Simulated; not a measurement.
## KCdF3, mode at q = (-0.5, -0.5, -0.5) of 97.6i cm⁻¹, pattern of space group no. 167: energy from the parent against largest atomic shift, fitted and tested on a withheld row

System: KCdF3, mode at q = (-0.5, -0.5, -0.5) of 97.6i cm⁻¹, pattern of space group no. 167, 2 K, 2 Cd and 6 F in the cell. Cell as run: a = 6.202, b = 6.202, c = 6.202 Å, angles 90.0, 60.0, 60.0°, 10 atoms. From the study “KCdF3 (Pm-3m): following an unstable mode”.

Method: DFT PBEsol, scalar-relativistic, plane waves, PAW; PAW set soft_1. Settings shared by all rows: cutoff 420 eV. Of the 4 patterns followed to their end from this parent, this one ends 2.11 meV/atom above the lowest, Imma. Another end point lies within 1 meV/atom; how such a difference moves with mesh and cutoff was not tested. Each path keeps the symmetry of its pattern, so a lower phase may lie along a pattern not tried.

The table, with one value held back:

```csv
largest atomic shift (Å),energy from the parent (meV/atom)
0,0.00
0.04,?
0.08,-1.26
0.14,-3.70
0.22,-8.38
0.32,-14.69
0.45,-18.05
0.6,-1.43
```

**Question.** Fit the rows given and predict the energy from the parent at largest atomic shift = 0.04 Å.

**Law.** Measured from the parent, where it is zero, the energy is expanded in even powers of the amplitude, as for a mode whose two signs are alike. In symbols, E = c2 u² + c4 u⁴ + c6 u⁶, with energy from the parent in meV/atom.

**Fit.** Least squares on 6 rows gives c2 = -199.437, c4 = 547.078 and c6 = -11.4502.

```csv
largest atomic shift (Å),computed,fit,computed − fit
0.08,-1.26,-1.254,-0.006
0.14,-3.70,-3.699,-0.001
0.22,-8.38,-8.372,-0.008
0.32,-14.69,-14.698,0.008
0.45,-18.05,-18.047,-0.003
0.6,-1.43,-1.430,0.000
```

The quadratic term is negative, so the parent is unstable along this mode; the fit's minimum lies at u = 0.428 Å, 18.2 meV/atom down.

**Prediction.** At largest atomic shift = 0.04 Å the law predicts -0.318 meV/atom. The computed value is -0.32 meV/atom, within one unit of its last digit of the prediction. The row lies between zero, where the law vanishes, and the first fitted row, so this is an interpolation. The miss is of the size of the rounding of the printed values.

Wall times in the study that this comes from, which may hold more runs than are used here (PBEsol, KCdF3, cutoff 420 eV), all on 4 threads of Arm Neoverse V1, shared host:

| run | atoms | k-mesh | q-mesh | runs | wall time |
| --- | --- | --- | --- | --- | --- |
| SCF | 5 | 4×4×4 | – | 1 | 1.3 s |
| cell relaxation | 5 | 6×6×6 | – | 1 | 2.8 s |
| cell relaxation | 5 | 8×8×8 | – | 1 | 4.5 s |
| DFPT phonons and Raman tensors | 5 | 8×8×8 | – | 1 | 3.2 min |
| DFPT phonons | 5 | 8×8×8 | 4×4×4 | 3 | 14 to 15 min each |
| SCF | 5 | 8×8×8 | – | 2 | 1.6 s each |
| SCF | 10 | 6×6×6 | – | 16 | 2.9 to 7.3 s each |
| cell relaxation | 10 | 6×6×6 | – | 2 | 10 to 43 s each |
| DFPT phonons | 10 | 6×6×6 | – | 1 | 9.1 min |

[Logs are printed without paths, hosts, clocks, repeated set-up lines and the standing remarks that a program may print on its own settings, such as how far it seeks lower states.]

[Hosts, paths, dates, database ids (printed as entryN), source tags and the programs' standing remarks are cut or masked in the printed files.]
